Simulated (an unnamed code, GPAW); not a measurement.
## Accuracy in the optics of VSeS (model structure)

Aim: to see which settings the spectrum of VSeS (model structure) depends on. The cell was made here by substitution or stacking, whether or not such a phase is known. The cell is first relaxed with the unnamed code.

Calculated with GPAW 26.7.0; DFT, revPBE, plane-wave PAW (GPAW data sets), scalar-relativistic, RPA, optical limit.

### Step 1. Set-up

The cell holds 3 atoms: 1 Se, 1 V and 1 S. Cell: a = 3.300 Å, b = 3.300 Å, c = 29.972 Å, α = 90.0°, β = 90.0°, γ = 120.0°. All Ta replaced by V in a single layer of TaSeS. Vacuum lies along c. The height across the vacuum is the one that the program set for its solve, not the one typed.

### Step 2. Relaxation

The structure was built or cut out here, so it is relaxed before any spectrum is computed.

This step: DFT, revPBE, plane-wave PAW, default files, scalar-relativistic, relaxation (unnamed code).

File input.yaml:

```yaml
crystal:
  lattice:
    - [3.3003406427, 0.0, 0.0]
    - [-1.6501703213, 2.8581788377, 0.0]
    - [0.0, 0.0, 19.21013172]
  atoms:
    - { symbol: Se, position: [0.6666666667, 0.3333333333, 0.58031673] }
    - { symbol: V, position: [0.0, 0.0, 0.49490946], spin: 2.0 }
    - { symbol: S, position: [0.3333333333, 0.6666666667, 0.41968327] }
  periodic: [true, true, false]
magnetization:
  spin_polarized: true
kpoints:
  mp_grid: { grid: [8, 8, 1] }
scf:
  occupations: { method: fermi_dirac, width: 0.05 }
hamiltonian:
  xc: revpbe
output:
  forces: true
  stress: true
relax:
  f_tol: 0.02
  max_steps: 50
  cell: {}
```

Run with:

```bash
dft run input.yaml --threads 1 --pin off --max-ram 4096MiB --backend cpu --events-out ev --progress --plain --runs-dir out
```

Numbers of over 12 decimals in the logs are rounded to 6 here.

Output:

```text
[...]
F+E_penalty+E_count = -9295.88514104 eV   max|allowed force component| = 5.238e-3 eV/Å   (the final SCF, on the basis selected at the relaxed cell)
  cell:  # Å, volume = 284.0284 Å³
    - [3.307964, -2.893424706935086e-11, 0]
    - [-1.653982, 2.864781, 0]
    - [0, 0, 29.971580]
  atoms:
    - { symbol: Se, position: [0.666667, 0.333333, 0.371345] }
    - { symbol: V, position: [0, 0, 0.316585] }
    - { symbol: S, position: [0.333333, 0.666667, 0.270225] }
[key lines of the parts left out:]
SCF converged after 11 iterations
Magnetization: 0.7406 μB (17.8703 up, 17.1297 down)
Free energy (F): -9295.885141 eV
Fermi energy:    -5.110950 eV
P = ½ c Tr σ = 0.0350 N/m
```

It took 86 s on 1 thread of Arm Neoverse V1, shared host; peak memory 0.54 GiB.

With the open boundary the program solves in a cell lengthened to 30.0 Å along the normal; volumes below are of that cell.

Step by step:

| step | energy less that of the first step (eV) | largest force component (eV/Å) | volume (Å³) |
| --- | --- | --- | --- |
| 1 | 0.0000 | 0.5175 | 282.72 |
| 2 | -0.0120 | 0.1993 | 284.97 |
| 3 | -0.0135 | 0.0622 | 284.10 |
| 4 | -0.0136 | 0.0053 | 284.03 |
| 5* | -0.0137 | 0.0052 | 284.03 |

Relaxation steps marked * repeat the geometry before them on a plane-wave basis chosen anew for their cell, so energy and pressure can jump there.

Forces are held to the 6 operations that the run works with; a distortion that breaks them can't arise in this run.

| cell as run | before | after | change |
| --- | --- | --- | --- |
| a (Å) | 3.300 | 3.308 | +0.2 % |
| b (Å) | 3.300 | 3.308 | +0.2 % |

The atoms that moved most (Å, along periodic axes as changes of fractional coordinates times the final cell, across vacuum about the mean position):

| atom | dx | dy | dz | length |
| --- | --- | --- | --- | --- |
| S3 | 0.000 | 0.000 | 0.037 | 0.037 |
| V2 | 0.000 | 0.000 | -0.019 | 0.019 |
| Se1 | 0.000 | 0.000 | -0.018 | 0.018 |

The relaxed structure:

```
Se V S
1.0
     3.30796    0.00000    0.00000
    -1.65398    2.86478    0.00000
     0.00000    0.00000   29.97158
Se V S
1 1 1
Cartesian
  1.6540 0.9549 11.1298
  0.0000 0.0000 9.4885
  0.0000 1.9099 8.0991
```

The relaxation ends with a largest force component of 0.0052 eV/Å.

### Step 3. Ground state

The self-consistent density comes first; it also tells whether there is a gap, which decides the occupations and the need for a Drude term.

This step: DFT, revPBE, plane-wave PAW (GPAW data sets), scalar-relativistic, ground state (GPAW 26.7.0).

The cell differs from the one that the last finished run ended in (c 29.972 → 19.210 Å).

File gs.py:

```python
from ase import Atoms
from ase.dft.bandgap import bandgap
from gpaw import GPAW, PW, FermiDirac

atoms = Atoms(['Se', 'V', 'S'],
              cell=[[3.307964083921, -0.000000000029, 0.000000000000],
                    [-1.653982041935, 2.864780931496, 0.000000000000],
                    [0.000000000000, 0.000000000000, 19.210131720000]],
              scaled_positions=[[0.666666666667, 0.333333333333, 0.578883150000],
                                [1.000000000000, 0.000000000000, 0.493447228200],
                                [0.333333333333, 0.666666666667, 0.421116850000]],
              pbc=[True, True, False])
atoms.set_initial_magnetic_moments([0.0, 2.0, 0.0])
atoms.calc = GPAW(mode=PW(450), xc='revPBE', kpts={'size': (8, 8, 1), 'gamma': True},
                  occupations=FermiDirac(0.05), maxiter=150, txt='gs.txt')
print('energy (eV)', atoms.get_potential_energy())
print('Fermi level (eV)', atoms.calc.get_fermi_level())
print('valence electrons', atoms.calc.get_number_of_electrons())
print('gap (eV)', bandgap(atoms.calc, output=None)[0])
print('direct gap (eV)', bandgap(atoms.calc, direct=True, output=None)[0])
print('moments', atoms.get_magnetic_moments().round(3).tolist())
atoms.calc.write('gs.gpw')
```

Run with:

```bash
OMP_NUM_THREADS=1 python gs.py
```

Output:

```text
__  _  _
 | _ |_)|_||  |
 |__||  | ||/\| - 26.7.0

Versions:
  Python: 3.12.14
  ASE:    3.29.0
  Numpy:  2.5.5
  Scipy:  1.18.1
  Libxc:  7.0.0

Input parameters:
  mode=PW(ecut=450.000000),
  kpts=MonkhorstPack(size=(8, 8, 1), gamma=True),
  maxiter=150,
  occupations=Occupations(name='fermi-dirac', width=0.05, fixmagmom=False),
  xc=XC(name='revPBE')

Diagonalizing LCAO Hamiltonian
Converting LCAO to pw mode

[...]
|         18 |         3.455 |     0.000 |         3.480 |     0.000 |
|        ... |               |           |               |           |
|         20 |         5.076 |     0.000 |         5.150 |     0.000 |

No gap
No difference between direct/indirect transitions
vacuum-level: 3.730  # V

--- standard output ---
energy (eV) -17.488670
Fermi level (eV) -1.393592
valence electrons 25.0
gap (eV) 0.0
direct gap (eV) 0.0
moments [-0.057, 0.767, -0.026]
[key lines of the parts left out:]
Converged in 15 steps
Free energy:     -17.492920
dipole moment: (-3.436238, -7.241128, 0.035565)  # |e|*Ang
```

Read-outs, printed or worked out from the files:

| Quantity | Value |
| --- | --- |
| energy | -17.49 eV |
| Fermi energy | -1.394 eV |
| electrons | 25 |
| site moments | -0.057, 0.767, -0.026 μB |

There are states at the Fermi level within the smearing, so the occupations stay smeared and the carriers get a Drude term.

### Step 4. Bands for the response

The response needs many more empty bands than the density does.

This step: DFT, revPBE, plane-wave PAW (GPAW data sets), scalar-relativistic, bands at fixed density (GPAW 26.7.0).

File nscf.py:

```python
from ase.dft.bandgap import bandgap
from gpaw import GPAW, FermiDirac

calc = GPAW('gs.gpw').fixed_density(kpts={'size': (28, 28, 1), 'gamma': True}, nbands=53, convergence={'bands': 47},
                                    occupations=FermiDirac(0.05), txt='nscf.txt')
print('gap (eV)', bandgap(calc, output=None)[0])
print('direct gap (eV)', bandgap(calc, direct=True, output=None)[0])
print('top band over the Fermi level (eV)', min(calc.get_eigenvalues(kpt=k)[46] for k in range(len(calc.get_ibz_k_points()))) - calc.get_fermi_level())
calc.write('full.gpw', mode='all')
```

Run with:

```bash
OMP_NUM_THREADS=1 python nscf.py
```

Output:

```text
Diagonalizing LCAO Hamiltonian
Converting LCAO to pw mode
convergence criteria:
- Maximum integral of absolute [eigenst]ate change: 4e-08 eV^2 / valence electron
maximum number of iterations: 150

SCF iterations
|iter     |      energy | eigst |  dens |  magmom |
|iter:   1||             | +3.45 |       |  +0.7505|
|iter:   2||             | +2.21 |       |  +0.7505|
|iter:   3||             | +1.47 |       |  +0.7505|
[...]
|iter:  14||             | -6.80 |       |  +0.7505|
|iter:  15||             | -7.23 |       |  +0.7505|
|iter:  16||             | -7.59c|       |  +0.7505|
SCF steps: 16
  __  _  _
 | _ |_)|_||  |
 |__||  | ||/\| - 26.7.0

Versions:
  Python: 3.12.14
  ASE:    3.29.0
  Numpy:  2.5.5
  Scipy:  1.18.1
  Libxc:  7.0.0

Input parameters:
  mode=PW(ecut=450.000000),
  convergence={'bands': 47},
  gpts=array([18, 18, 96]),
  kpts=MonkhorstPack(size=(28, 28, 1), gamma=True),
  maxiter=150,
  nbands=53,
  occupations=Occupations(name='fermi-dirac', width=0.05, fixmagmom=False),
  parallel={},
  xc=XC(name='revPBE')

--- standard output ---
gap (eV) 0.0
direct gap (eV) 0.0
top band over the Fermi level (eV) 17.505842
```

### Step 5. Dielectric function, RPA

Transitions between filled and empty bands, summed over the zone, give the optical response, so mesh, band count and broadening shape it.

The induced potential is part of this response.

This step: DFT, revPBE, plane-wave PAW (GPAW data sets), scalar-relativistic, RPA, optical limit (GPAW 26.7.0).

File df.py:

```python
from gpaw.response.df import DielectricFunction

df = DielectricFunction('full.gpw', frequencies={'type': 'nonlinear', 'domega0': 0.03, 'omega2': 8},
                        ecut=30,
                        eta=0.05,
                        nbands=47,
                        truncation='2D',
                        rate=0.1,
                        txt='df.txt')
for direction in ['x', 'z']:
    df.get_polarizability(xc='RPA', direction=direction, filename=f'df_{direction}.csv')
```

Run with:

```bash
OMP_NUM_THREADS=1 python df.py
```

Output:

```text
Using integrator: PointIntegrator
NonLinearFrequencyDescriptor(from 0.000 to 88.070 eV, 529 points)
Nonperiodic BCs:  [False False  True]
Using integrator: PointIntegrator
NonLinearFrequencyDescriptor(from 0.000 to 88.070 eV, 529 points)
Nonperiodic BCs:  [False False  True]
Using integrator: PointIntegrator

Calculating chi0 body with:
    Ground state adapter containing:
    Number of spins: 2
    Number of kpoints: 784
    Number of irreducible kpoints: 80
    Number of completely occupied states: 10
    Number of partially occupied states: 15

[...]
Integral kind: spectral function wings

Calculating drude chi0 with:
    Number of frequency points:529
    Plasma frequency decay rate: 0.1 eV

    Ground state adapter containing:
    Number of spins: 2
    Number of kpoints: 784
    Number of irreducible kpoints: 80
    Number of completely occupied states: 10
    Number of partially occupied states: 15

Symmetries of q_c:
    Direct symmetries (Uq -> q): 6
    Indirect symmetries (TUq -> q): 6
In total 12 allowed symmetries.

80 groups of equivalent kpoints. 89.795918% reduction.

Integral kind: intraband
Plasma frequency:
[[1.6 -0.j 0.  +0.j 0.  +0.j]
 [0.  +0.j 1.6 -0.j 0.  -0.j]
 [0.  +0.j 0.  -0.j 0.01+0.j]]
```

The absorbance of the free sheet, E ∥ x has structure finer than the step of the table below, so its rows give means over 0.5 eV, whole bins alone (the curve runs from 0.305 to 17.5 eV). Peaks (eV: height): 1.18: 11.7, 2.78: 7.59, 3.85: 13.6, 4.89: 11.4, 9.55: 11.1, 10.45: 12.6, 12.92: 7.68.

Sum at mesh points, not converged in k. The absorbance of the free sheet, E ∥ x by photon energy; means over each step:

photon energy (eV), absorbance of the free sheet, E ∥ x (%) and a bar from the least value:
```
      1.0        9.6 #####################
      1.5        6.5 ##########
      2.0        5.4 ######
      2.5        6.6 ##########
      3.0        7.2 ############
      3.5        9.3 ####################
      4.0       12.0 ##############################
      4.5       10.6 #########################
      5.0       10.2 ########################
      5.5        7.2 ############
      6.0        4.8 ###
      6.5        4.4 ##
      7.0        3.9 
      7.5        5.3 #####
      8.0        6.0 ########
      8.5        7.7 ##############
      9.0        9.4 #####################
      9.5       10.6 #########################
     10.0       10.1 #######################
     10.5       11.7 #############################
     11.0        9.6 #####################
     11.5        7.6 ##############
     12.0        6.7 ###########
     12.5        6.3 #########
     13.0        7.4 #############
     13.5        6.7 ##########
     14.0        6.3 #########
     14.5        5.8 #######
     15.0        5.1 #####
     15.5        5.2 #####
     16.0        4.7 ###
     16.5        4.9 ####
     17.0        4.9 ####
```

### Step 6. Local-field cutoff, 130 eV

Local fields come from the short-wavelength part of the response; the cutoff sets how many plane waves describe it.

File df.py:

```python
from gpaw.response.df import DielectricFunction

df = DielectricFunction('full.gpw', frequencies={'type': 'nonlinear', 'domega0': 0.03, 'omega2': 8},
                        ecut=130,
                        eta=0.05,
                        nbands=47,
                        truncation='2D',
                        rate=0.1,
                        txt='df.txt')
for direction in ['z']:
    df.get_polarizability(xc='RPA', direction=direction, filename=f'df_{direction}.csv')
```

Run with:

```bash
OMP_NUM_THREADS=1 python df.py
```

Output:

```text
Using integrator: PointIntegrator
NonLinearFrequencyDescriptor(from 0.000 to 88.070 eV, 529 points)
Nonperiodic BCs:  [False False  True]
Using integrator: PointIntegrator
NonLinearFrequencyDescriptor(from 0.000 to 88.070 eV, 529 points)
Nonperiodic BCs:  [False False  True]
Using integrator: PointIntegrator

Calculating chi0 body with:
    Ground state adapter containing:
    Number of spins: 2
    Number of kpoints: 784
    Number of irreducible kpoints: 80
    Number of completely occupied states: 10
    Number of partially occupied states: 15

[...]
Integral kind: spectral function wings

Calculating drude chi0 with:
    Number of frequency points:529
    Plasma frequency decay rate: 0.1 eV

    Ground state adapter containing:
    Number of spins: 2
    Number of kpoints: 784
    Number of irreducible kpoints: 80
    Number of completely occupied states: 10
    Number of partially occupied states: 15

Symmetries of q_c:
    Direct symmetries (Uq -> q): 6
    Indirect symmetries (TUq -> q): 6
In total 12 allowed symmetries.

80 groups of equivalent kpoints. 89.795918% reduction.

Integral kind: intraband
Plasma frequency:
[[1.6 -0.j 0.  +0.j 0.  +0.j]
 [0.  +0.j 1.6 -0.j 0.  -0.j]
 [0.  +0.j 0.  -0.j 0.01+0.j]]
```

The Im polarisability per area has structure finer than the step of the table below, so its rows give means over 0.5 eV, whole bins alone (the curve runs from 0.305 to 17.5 eV). Peaks (eV: height): base run 7.44: 0.107, 12.34: 0.214, 17.07: 0.354; local-field cutoff, 130 eV 7.50: 0.105, 12.34: 0.212, 17.07: 0.368.

The runs together. The Im polarisability per area by photon energy; means over each step:

| photon energy (eV) | base run (Å) | local-field cutoff, 130 eV (Å) |
| --- | --- | --- |
| 1.0 | 0.00484 | 0.00484 |
| 1.5 | 0.00295 | 0.00286 |
| 2.0 | 0.00296 | 0.00281 |
| 2.5 | 0.00524 | 0.00503 |
| 3.0 | 0.00900 | 0.00877 |
| 3.5 | 0.00672 | 0.00664 |
| 4.0 | 0.00706 | 0.00704 |
| 4.5 | 0.00739 | 0.00747 |
| 5.0 | 0.0119 | 0.0120 |
| 5.5 | 0.0164 | 0.0169 |
| 6.0 | 0.0214 | 0.0216 |
| 6.5 | 0.0748 | 0.0738 |
| 7.0 | 0.0640 | 0.0635 |
| 7.5 | 0.0938 | 0.0920 |
| 8.0 | 0.0996 | 0.0974 |
| 8.5 | 0.0891 | 0.0908 |
| 9.0 | 0.0719 | 0.0731 |
| 9.5 | 0.0597 | 0.0585 |
| 10.0 | 0.0838 | 0.0795 |
| 10.5 | 0.123 | 0.123 |
| 11.0 | 0.115 | 0.116 |
| 11.5 | 0.124 | 0.121 |
| 12.0 | 0.160 | 0.154 |
| 12.5 | 0.192 | 0.195 |
| 13.0 | 0.188 | 0.193 |
| 13.5 | 0.174 | 0.192 |
| 14.0 | 0.152 | 0.160 |
| 14.5 | 0.149 | 0.154 |
| 15.0 | 0.180 | 0.181 |
| 15.5 | 0.217 | 0.217 |
| 16.0 | 0.253 | 0.259 |
| 16.5 | 0.280 | 0.289 |
| 17.0 | 0.335 | 0.347 |

### Step 7. One more variant

In this try the input is made faulty on purpose, to show what that does.

File df.py:

```python
from gpaw.response.df import DielectricFunction

df = DielectricFunction('full.gpw', frequencies={'type': 'nonlinear', 'domega0': 0.03, 'omega2': 8},
                        ecut=30,
                        eta=0.05,
                        nbands=47,
                        truncation='2D',
                        rate=0.1,
                        txt='df.txt')
for direction in ['w']:
    df.get_polarizability(xc='RPA', direction=direction, filename=f'df_{direction}.csv')
```

Run with:

```bash
OMP_NUM_THREADS=1 python df.py
```

Output:

```text
Using integrator: PointIntegrator
NonLinearFrequencyDescriptor(from 0.000 to 88.070 eV, 529 points)
Nonperiodic BCs:  [False False  True]
Using integrator: PointIntegrator
NonLinearFrequencyDescriptor(from 0.000 to 88.070 eV, 529 points)
Nonperiodic BCs:  [False False  True]
Using integrator: PointIntegrator

Calculating chi0 body with:
    Ground state adapter containing:
    Number of spins: 2
    Number of kpoints: 784
    Number of irreducible kpoints: 80
    Number of completely occupied states: 10
    Number of partially occupied states: 15

    Linear response parametrization:
    q_c: [0.0, 0.0, 0.0]
    Number of frequency points: 529
    Planewave cutoff: 30.0
    Number of bands: 47
    Number of planewaves: 83
    Broadening (eta): 0.05

Integrating chi0 body.

Symmetries of q_c:
    Direct symmetries (Uq -> q): 6
    Indirect symmetries (TUq -> q): 6
In total 12 allowed symmetries.

80 groups of equivalent kpoints. 89.795918% reduction.

Integral kind: spectral function

Calculating chi0 optical extensions with:
    Ground state adapter containing:
    Number of spins: 2
    Number of kpoints: 784
    Number of irreducible kpoints: 80
    Number of completely occupied states: 10
    Number of partially occupied states: 15

    Linear response parametrization:
    Number of frequency points: 529
    Planewave cutoff: 30.0
    Number of bands: 47
    Number of planewaves: 83
    Broadening (eta): 0.05
Integrating chi0 head and wings.

Symmetries of q_c:
    Direct symmetries (Uq -> q): 6
    Indirect symmetries (TUq -> q): 6
In total 12 allowed symmetries.

80 groups of equivalent kpoints. 89.795918% reduction.

Integral kind: spectral function wings

Calculating drude chi0 with:
    Number of frequency points:529
    Plasma frequency decay rate: 0.1 eV

    Ground state adapter containing:
    Number of spins: 2
    Number of kpoints: 784
    Number of irreducible kpoints: 80
    Number of completely occupied states: 10
    Number of partially occupied states: 15

Symmetries of q_c:
    Direct symmetries (Uq -> q): 6
    Indirect symmetries (TUq -> q): 6
In total 12 allowed symmetries.

80 groups of equivalent kpoints. 89.795918% reduction.

Integral kind: intraband
Plasma frequency:
[[1.6 -0.j 0.  +0.j 0.  +0.j]
 [0.  +0.j 1.6 -0.j 0.  -0.j]
 [0.  +0.j 0.  -0.j 0.01+0.j]]

--- standard output ---
[traceback left out]
KeyError: 'w'
```

The run ended with an error.

The fault put into the input: a direction that is no axis.

The base run's input doesn't have this fault.

[end of part 1 of 2]

[Machine, clock and banner lines and Python warnings are left out of the logs.]

[Logs are printed without paths, hosts, clocks, repeated set-up lines and the standing remarks that a program may print on its own settings, such as how far it seeks lower states.]

[Hosts, paths, dates, database ids (printed as entryN), source tags and the programs' standing remarks are cut or masked in the printed files.]
